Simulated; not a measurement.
# Li_Zn-H (0) in a 64-atom cell of ZnS (F-43m), part 2 of 2

How does the lattice of ZnS (F-43m) respond to Li_Zn-H at charge 0, and which states lie at the filling edge? The model is a cell of 64 host atoms with 1 Li put on a site of the host and 1 H added.

Plane-wave PAW DFT, PBE; relaxation and single points of a defect supercell.

So far. Step 2 (Geometry, PBE): Neighbours of the added atoms: H65: S8 1.35, Li57 2.25, Zn34 3.02 Å.

### Step 3. Levels and charges at this geometry

Level of this step: plane-wave PAW DFT, PBE; single point of a neutral defect supercell on the structure relaxed with PBE.

The relaxed structure is kept and the sampling changed to a 2×2×2 shifted mesh. This run also reports how far each state near the gap is spread.

The sampling is now a 2×2×2 shifted mesh.

The input, q0.point/input.yaml:

```yaml
crystal:
  checkpoint: "../q0.relax_smeared.run"
  host: checkpoint
basis:
  ecutwfc: 420
  xc_grid: 2
hamiltonian:
  xc: pbe
kpoints:
  mp_grid: { grid: [2, 2, 2], shift: [0.5, 0.5, 0.5] }
scf:
  occupations: { method: fermi_dirac, width: 0.01 }
  max_iter: 100
output:
  forces: true
  eigenvalues: true
  charged_corrections:
    epsilon: 5.95
    static_epsilon: 9.38
    defect_position: [0.5, 0.5, 0.5]
  eigenstates: { localisation: true }
  populations: true
  band_densities: [{ bands: [v1, v1] }, { bands: [c1, c1] }]
  write_density: true
  write_potential: true
  volumetric_format: npy
checkpoint:
  read: "../q0.relax_smeared.run"
  write: "../q0.point.run"
  compress: false
  write_wavefunctions: false
  write_every: 100000
```

Started as:

```console
$ dft run input.yaml --threads 4 --pin off --max-ram 7536MiB --backend cpu --events-out ev --progress --plain --runs-dir out
```

Numbers of over 12 decimals in the logs are rounded to 6 here.

Log:

```text
[...]
crystal.checkpoint: the structure is that of <dir>, a `relax` run, at its step 15: its result, under pbe at a charge of 0 e; 65 atoms read, 0 with a starting moment; crystal.structure_sha256 for this input is
[...]
Crystal: 65 atoms, lattice volume = 1290.420 Å³
Basis set: ecut = 420 eV, 25269 PW (Γ), exchange–correlation on 150×150×150 points (8 copies of the dense FFT grid, shifted against one another)
Bands: 349, of which v1, the nominal top of the filled ones, is band 284 counted from 1 (283 counted from 0)
Symmetry: 1 space group operations
[...]
k-points: 4 of 8 (time reversal used)
[...]
SCF iter   8: F=-132029.062392 eV  HF=-132029.062392 eV  |F-HF|=1.30e-8  |Δ(HF+E_count)|=   1.64e-7  Δρ=1.72e-6  dr2=2.68e-8  ethr=1.76e-11  ⟨swp⟩=6.2  Hψ=9210  notcnv=0
SCF 1 converged in 8 iterations: F = -132029.062392 eV  dr2 = 2.68e-8
[...]
SCF converged after 8 iterations
Free energy (F): -132029.062392 eV
[...]
Internal energy: -132029.062392 eV  (E = F + TS)
E sigma→0 (E₀):  -132029.062392 eV
Fermi energy:    6.779259 eV
[...]
--- Forces (eV/Å), atoms counted from 1 ---
  atom   1  Zn     0.00021026     0.00102506    -0.00072102
  atom   2  Zn     0.00533300     0.00100881    -0.00124338
  [... 5 atoms left out ...]
  atom   8  S     -0.03161439    -0.03127408     0.02832351
  [... 18 atoms left out ...]
  atom  27  Zn    -0.00293725     0.00109738     0.00705347
  atom  28  Zn    -0.00284071    -0.00734284    -0.00093489
  [... 2 atoms left out ...]
  atom  31  S      0.00447250    -0.00978467     0.00958069
  [... 10 atoms left out ...]
  atom  42  Zn    -0.00609962     0.00080977     0.00273930
  [... 3 atoms left out ...]
  atom  46  S     -0.00965488    -0.00920985    -0.00330429
  [... 3 atoms left out ...]
  atom  50  Zn    -0.00643050    -0.00300759    -0.00110405
  [... 2 atoms left out ...]
  atom  53  S     -0.01064641     0.00282509     0.00992055
  [... 3 atoms left out ...]
  atom  57  Li     0.00240415     0.00400291    -0.00231993
  [... 7 atoms left out ...]
  atom  65  H      0.04452028     0.04507681    -0.04373233
  max |Σ_I F_I| component: 7.76e-7 eV/Å
--- Band table (eV) ---
[...]
[... further k-points left out ...]
--- Löwdin populations: 65 sites ---
  site symbol       q [e]
     0     Zn     10.7270
     1     Zn     10.7265
  [... 5 atoms left out ...]
     7      S      6.6057
  [... 18 atoms left out ...]
    26     Zn     10.7234
    27     Zn     10.7234
  [... 2 atoms left out ...]
    30      S      7.0969
  [... 10 atoms left out ...]
    41     Zn     10.7234
  [... 3 atoms left out ...]
    45      S      7.0969
  [... 3 atoms left out ...]
    49     Zn     10.7234
  [... 2 atoms left out ...]
    52      S      7.0970
  [... 3 atoms left out ...]
    56     Li      2.3926
  [... 7 atoms left out ...]
    64      H      0.8807
  spilling = 0.010813 (of n_electrons = 568.000000)
--- Band densities, each state counted as filled ---
  window                                       electrons  max residual (eV)  cut levels
  bands: [v1, v1]                               2.000000            7.6e-10           1
  bands: [c1, c1]                               2.000000             1.3e-4           0
```

It took 2.9 min on 4 threads of Arm Neoverse V2, shared host; peak memory 4.6 GiB.

Under PBE at a 2×2×2 shifted mesh the largest force component on this structure is 0.05 eV/Å.

From eigenstates.tsv, first k-point; energies on the run's zero. The participation number counts the atoms that a state is spread over, of 65; bands count from 0.

```
spin  band  energy (eV)  occupation  participation  largest share on  share
both   278        4.786        2.00           38.7               S31   0.06
both   279        4.925        2.00           43.2               S47   0.03
both   280        4.930        2.00           37.1               S53   0.07
both   281        4.930        2.00           37.1               S46   0.08
both   282        5.277        2.00           46.2               S53   0.04
both   283        5.277        2.00           46.2               S46   0.04
both   284        8.283        0.00           60.8              Zn12   0.02
both   285        8.754        0.00           57.8                S8   0.03
both   286        9.133        0.00           54.8              Li57   0.04
both   287        9.260        0.00           54.8              Zn19   0.04
both   288        9.260        0.00           54.9              Zn34   0.04
```

Under PBE at the first k-point of a 2×2×2 shifted mesh, the highest filled state is spread over 46 of 65 atoms, and the lowest empty one, 3.01 eV above it, is spread over 61 of 65 atoms.

Valence electrons by atom (Löwdin), nearest atoms first, with the excess over far atoms of the same element, which can also hold differences between inequivalent host sites (the log counts sites from 0):

```
atom  distance from the centre (Å)  electrons  excess
Li57                          0.95      2.393       -
 H65                          1.30      0.881       -
 S31                          2.42      7.097   0.018
 S46                          2.42      7.097   0.018
 S53                          2.42      7.097   0.018
  S8                          2.65      6.606  -0.473
Zn27                          3.85     10.723  -0.003
Zn28                          3.85     10.723  -0.003
```

Smooth density of the highest filled band in the ac plane at fractional y = 0.500, through the centre, with atoms of Zn within 0.45 Å of it.

Ten steps, logarithmic in the rise over the least value, from '0' (0.00 × 1e-2 Å⁻³) to '9' (2.98 × 1e-2 Å⁻³), each cell a mean:
```
8522110000000147731110000000036
2223321001221011222332101221011
1123332112333100123333101333210
0012332112333210012333111343310
0001223552222100001122354122210
0000115995111000000012798211000
0000004785221100000002686211100
0111101122333210122211211233220
0123210012344321234431001233321
0123321001234322245442000123321
4212210000123221234432000011224
9610000000011110012210000000138
7511110000000000122211000000036
1222321000000000123332101221001
0123332100110000123443201233210
0012222100111000122333211233310
0001122210000000001223453122210
0000015772000000000012798211000
0000004773111100000001687321100
0112100222222210012100122333210
0123210011233310123321001233321
0123321000123210123321000123321
4212210000012234312221000012234
9611000000000169830100000001148
```
Columns run along a (10.9 Å), rows up along c (10.9 Å). Atoms in or near the plane, at fractional coordinates: Zn at (0.00, 0.00), Zn at (0.24, 0.24), Zn at (0.00, 0.50), Zn at (0.25, 0.75), Zn at (0.50, 0.00), Zn at (0.75, 0.25), Zn at (0.75, 0.75).

Smooth density of the lowest empty band in the ac plane at fractional y = 0.500, through the centre, with atoms of Zn within 0.45 Å of it.

Ten even steps from '_' (-2.14 × 1e-3 Å⁻³) to '@' (4.18 × 1e-3 Å⁻³), each cell a mean:
```
--++**++================**%%##--==@@%%**================++**==
****++==================++**%%@@@@%%**====================++**
++==========================******++==========++++==========++
==========++******++======================++**####**==========
========++**##********==================++####**####**++======
======++**%%**::::++**++==============++**%%==..--####++======
========**####==--**##++==============++##%%**--++##**++======
==========++########**======--========++**##%%%%##**++========
++++========++++**++======--------======++++****++==========++
%%%%**++================--------------====================**%%
%%@@%%**++==============----------------==============++**@@%%
__**@@##++====================------------============**%%%%::
--##@@##++======================----------============++##%%++
@@%%##++==========================--------==============++##%%
**++==========++++++==============----====================++**
==========++**##%%##**====================++******++==========
========++##@@@@@@@@%%**==============++**####******++========
======++**@@##::--%%@@**++============++**##==..--##**++======
======++**%%**::==@@%%**==============++**##++--++##**++======
========++**##%%@@%%**==================++**##%%##**++========
==========++**##**++========++++++========++******++==========
**++======================++##%%%%##++====================++++
++**++++================++%%@@%%%%@@##++================++****
::==**++==============++**@@**__::@@@@**++==============****--
```
Columns run along a (10.9 Å), rows up along c (10.9 Å). Atoms in or near the plane, at fractional coordinates: Zn at (0.00, 0.00), Zn at (0.24, 0.24), Zn at (0.00, 0.50), Zn at (0.25, 0.75), Zn at (0.50, 0.00), Zn at (0.75, 0.25), Zn at (0.75, 0.75).

Valence density in the ac plane at fractional y = 0.500, through the centre, with atoms of Zn within 0.45 Å of it. It is the smooth field of the valence electrons, not physical close to the nuclei.

Values in e/Å³, 13 rows by 16 columns, each cell a mean:
```
 5  0  0  0  0  0  0  3  5  0  0  0  0  0  0  3
 0  0  0  0  0  0  0  0  0  0  0  0  0  0  0  0
 0  0  0  3  5  0  0  0  0  0  0  3  5  0  0  0
 0  0  0  5 10  0  0  0  0  0  0  5 10  0  0  0
 0  0  0  0  0  0  0  0  0  0  0  0  0  0  0  0
 2  0  0  0  0  0  0  0  0  0  0  0  0  0  0  1
13  1  0  0  0  0  0  0  0  0  0  0  0  0  0  7
 1  0  0  0  0  0  0  0  0  0  0  0  0  0  0  0
 0  0  0  0  0  0  0  0  0  0  0  0  1  0  0  0
 0  0  0  9  9  0  0  0  0  0  0  7 14  1  0  0
 0  0  0  2  2  0  0  0  0  0  0  1  2  0  0  0
 0  0  0  0  0  0  0  0  0  0  0  0  0  0  0  0
10  0  0  0  0  0  0  5 10  0  0  0  0  0  0  5
```
Columns run along a (10.9 Å), rows up along c (10.9 Å). Atoms in or near the plane, at fractional coordinates: Zn at (0.00, 0.00), Zn at (0.24, 0.24), Zn at (0.00, 0.50), Zn at (0.25, 0.75), Zn at (0.50, 0.00), Zn at (0.75, 0.25), Zn at (0.75, 0.75).

### Step 4. One more run at this charge

The first relaxation is repeated from undisplaced atoms, with a change in its input.

The input, q0.try0/input.yaml:

```yaml
crystal:
  lattice:
    - [10.88705284, 0.0, 0.0]
    - [0.0, 0.0, -10.88705284]
    - [0.0, 10.88705284, 0.0]
  atoms:
    - { symbol: Zn, position: [0.0, 0.0, 0.0] }
    - { symbol: Zn, position: [0.0, 0.25, 0.25] }
[... 5 atom lines left out ...]
    - { symbol: S, position: [0.375, 0.375, 0.375] }
[... 3 atom lines left out ...]
    - { symbol: Zn, position: [0.25, 0.25, 0.5] }
[... 6 atom lines left out ...]
    - { symbol: Zn, position: [0.25, 0.5, 0.25] }
[... 8 atom lines left out ...]
    - { symbol: Zn, position: [0.25, 0.75, 0.5] }
[... 2 atom lines left out ...]
    - { symbol: S, position: [0.375, 0.625, 0.625] }
[... 2 atom lines left out ...]
    - { symbol: Zn, position: [0.5, 0.25, 0.25] }
[... 11 atom lines left out ...]
    - { symbol: S, position: [0.625, 0.375, 0.625] }
[... 3 atom lines left out ...]
    - { symbol: Zn, position: [0.5, 0.75, 0.25] }
[... 2 atom lines left out ...]
    - { symbol: S, position: [0.625, 0.625, 0.375] }
[... 3 atom lines left out ...]
    - { symbol: Li, position: [0.5, 0.5, 0.5] }
    - { symbol: Zn, position: [0.5, 0.75, 0.75] }
[... 6 atom lines left out ...]
    - { symbol: H, position: [0.448297, 0.448297, 0.448297] }
  host:
    repeats: [2, 2, 2]
    atoms:
      - { symbol: Zn, position: [0.0, 0.0, 0.0] }
      - { symbol: Zn, position: [0.0, 0.5, 0.5] }
      # ... 6 more atoms of the perfect host
basis:
  ecutwfc: 420
  xc_grid: 2
hamiltonian:
  xc: pbe
kpoints:
  mp_grid: { grid: [1, 1, 1] }
scf:
  occupations: { method: fermi_dirac, width: 0.01 }
  max_iter: 100
output:
  forces: true
  charged_corrections:
    epsilon: 5.95
    static_epsilon: 9.38
    defect_position: [0.5, 0.5, 0.5]
relax:
  f_tol: 0.01
  max_steps: 40
  escape_saddle: false
```

Log:

```text
[...]
Crystal: 65 atoms, lattice volume = 1290.420 Å³
Basis set: ecut = 420 eV, 25269 PW (Γ), exchange–correlation on 150×150×150 points (8 copies of the dense FFT grid, shifted against one another)
Bands: 349, of which v1, the nominal top of the filled ones, is band 284 counted from 1 (283 counted from 0)
Symmetry: 6 space group operations
[...]
k-points: 1
[...]
SCF iter   1: F=—  HF=-132024.348193 eV  |F-HF|=—  |Δ(HF+E_count)|=         —  Δρ=3.02e-3  dr2=3.59e-1  ethr=1.77e-3  ⟨swp⟩=6.0  Hψ=1464  notcnv=0  defer=22
[...]
SCF iter   7: F=-132024.245524 eV  HF=-132024.245524 eV  |F-HF|=1.20e-7  |Δ(HF+E_count)|=   1.64e-5  Δρ=1.21e-5  dr2=2.11e-6  ethr=4.40e-10  ⟨swp⟩=3.0  Hψ=1214  notcnv=0
SCF 1 converged in 7 iterations: F = -132024.245524 eV  dr2 = 2.11e-6
[...]
relax step   1: F+E_penalty+E_count = -132024.24552391 eV  Δ(F+E_penalty+E_count) = +0.000e0 eV  max|allowed force component| = 6.777e0 eV/Å  Δτ_max = 0.0000 Å  (7 SCF iters, dr2 threshold 2.50e-6 eV, accepted)
[...]
relax step   2: F+E_penalty+E_count = -132025.82518942 eV  Δ(F+E_penalty+E_count) = -1.580e0 eV  max|allowed force component| = 3.585e0 eV/Å  Δτ_max = 0.1421 Å  (5 SCF iters, dr2 threshold 1.00e-4 eV, accepted)
[...]
relax step   5: F+E_penalty+E_count = -132027.48963346 eV  Δ(F+E_penalty+E_count) = -2.298e-1 eV  max|allowed force component| = 1.901e-1 eV/Å  Δτ_max = 0.1978 Å  (6 SCF iters, dr2 threshold 1.00e-4 eV, accepted)
[...]
relax step  10: F+E_penalty+E_count = -132027.56469556 eV  Δ(F+E_penalty+E_count) = -1.789e-4 eV  max|allowed force component| = 2.911e-3 eV/Å  Δτ_max = 0.0156 Å  (6 SCF iters, accepted)
NSCF: frozen V_eff on 1 k-points
[...]
SCF converged after 6 iterations
Free energy (F): -132027.564696 eV
[...]
Internal energy: -132027.564696 eV  (E = F + TS)
E sigma→0 (E₀):  -132027.564696 eV
Fermi energy:    6.468974 eV
[...]
--- Forces (eV/Å), atoms counted from 1 ---
  atom   1  Zn    -0.00032081    -0.00032081     0.00032081
  atom   2  Zn    -0.00071885    -0.00036986     0.00036986
  [... 5 atoms left out ...]
  atom   8  S     -0.00213049    -0.00213049     0.00213049
  [... 3 atoms left out ...]
  atom  12  Zn     0.00047079    -0.00138212    -0.00047079
  [... 6 atoms left out ...]
  atom  19  Zn     0.00047079     0.00047079     0.00138212
  [... 11 atoms left out ...]
  atom  31  S      0.00227851     0.00126945    -0.00126945
  [... 2 atoms left out ...]
  atom  34  Zn    -0.00138212     0.00047079    -0.00047079
  [... 9 atoms left out ...]
  atom  44  Zn     0.00065514    -0.00109777     0.00001023
  [... 1 atom left out ...]
  atom  46  S      0.00126945     0.00126945    -0.00227851
  [... 6 atoms left out ...]
  atom  53  S      0.00126945     0.00227851    -0.00126945
  [... 3 atoms left out ...]
  atom  57  Li     0.00010804     0.00010804    -0.00010804
[...]
atom  65  H     -0.00178439    -0.00178439     0.00178439
  max |Σ_I F_I| component: 3.08e-6 eV/Å
--- Band table (eV) ---
[...]
--- Relaxed structure (10 steps of the walk, 9 accepted, 0 SCFs on fresh bases) ---
  F+E_penalty+E_count = -132027.56469556 eV   max|allowed force component| = 2.911e-3 eV/Å
  atoms:
    - { symbol: Zn, position: [-0.000612, -0.000612, -0.000612] }
    - { symbol: Zn, position: [-0.001576, 0.249935, 0.249935] }
[...]
- { symbol: S, position: [0.359155, 0.359155, 0.359155] }
[...]
- { symbol: Zn, position: [0.242029, 0.242029, 0.507708] }
[...]
- { symbol: Zn, position: [0.242029, 0.507708, 0.242029] }
[...]
- { symbol: S, position: [0.370628, 0.627640, 0.627640] }
[...]
- { symbol: Zn, position: [0.507708, 0.242029, 0.242029] }
    [... 9 atoms left out ...]
    - { symbol: Zn, position: [0.750805, 0.251000, 0.502148] }
    [... 1 atom left out ...]
    - { symbol: S, position: [0.627640, 0.370628, 0.627640] }
    [... 6 atoms left out ...]
    - { symbol: S, position: [0.627640, 0.627640, 0.370628] }
    [... 3 atoms left out ...]
    - { symbol: Li, position: [0.549978, 0.549978, 0.549978] }
    [... 7 atoms left out ...]
    - { symbol: H, position: [0.430740, 0.430740, 0.430740] }
```

Wall time 88 s (4 threads); peak memory 1.5 GiB; 5.6 min of CPU time.

The change under test: symmetric start. Keys that steer the run, such as step limits, occupations and the start, can differ too, as the input shows.

The steps of the relaxation:

```
step  energy less that of the first step (eV)  largest force component (eV/Å)
   1                                   0.0000                          6.7768
   2                                  -1.5797                          3.5849
   3                                  -2.6943                          1.3730
   4                                  -3.0143                          1.0783
   5                                  -3.2441                          0.1901
   6                                  -3.2938                          0.1173
   7                                  -3.2643                          0.2517
   8                                  -3.3125                          0.0556
   9                                  -3.3190                          0.0138
  10                                  -3.3192                          0.0029
```

Relaxation step 7 was tried and not accepted.

Forces are held to the 6 operations that the run works with; a distortion that breaks them can't arise in this run.

The atoms that moved most (Å):

```
atom      dx      dy      dz  length
Li57   0.544   0.544  -0.544   0.942
 H65  -0.191  -0.191   0.191   0.331
  S8  -0.173  -0.173   0.173   0.299
Zn19  -0.087  -0.087  -0.084   0.149
Zn34   0.084  -0.087   0.087   0.149
Zn12  -0.087   0.084   0.087   0.149
 S46   0.029   0.029   0.048   0.063
 S53   0.029  -0.048  -0.029   0.063
```

With the change (symmetric start) the relaxation ends 0.000 eV above the first, level with it.

From the caveats of place-levels on the PBE run of this state at a 2×2×2 shifted mesh, each cut to its opening words:

- charge 0: its displacements don't fall off away from the defect: farther atoms stand 0.011 Å off the host's places

The relaxation ends 51 meV an atom lower, with a largest force component of 0.0029 eV/Å.

### Step 5. What came out

| Item | Value |
| --- | --- |
| charge | 0 |
| total moment | none, the run has no spin polarisation |
| energy gained in the first finished relaxation of this state as set up | 5.18 eV, from the start as set up |
| largest displacement from the places given at the start | 0.94 Å |
| atoms nearest to the centre | Li 0.95, H 1.30, S 2.42, S 2.42, S 2.42, S 2.65 Å |
| highest filled state at the first k-point | spread over 46 of 65 atoms |
| lowest empty state at the first k-point | 3.01 eV above it, spread over 61 of 65 atoms |

What this shows: At charge 0 the cell relaxes by 5.18 eV from its start (a figure that depends in part on that start) in its first finished relaxation; after the last one (PBE) atoms stand up to 0.94 Å from the places given at the start; at the first k-point the highest filled state is spread over 46 of 65 atoms and the lowest empty one lies 3.01 eV above it. place-levels (PBE) holds charge 0 at 0 μB. The energy fell by 5.181 eV from the randomly displaced start; against the sites as typed, Li57 ends farthest off, by 0.94 Å, once the mean shift is taken out. With the change (symmetric start) the relaxation ends 0.000 eV above the first, level with it. What this leaves open: PBE makes the gap too small and tends to spread out bound carriers.

[Logs are printed without paths, hosts, clocks, repeated set-up lines and the standing remarks that a program may print on its own settings, such as how far it seeks lower states.]

[Hosts, paths, dates, database ids (printed as entryN), source tags and the programs' standing remarks are cut or masked in the printed files.]

[A defect's name tells the site on which it was built; relaxed atoms can leave that site.]

[For some hosts the program warned that the k-mesh of the response run may be too coarse for force constants and the static dielectric constant; such warnings are not shown here.]
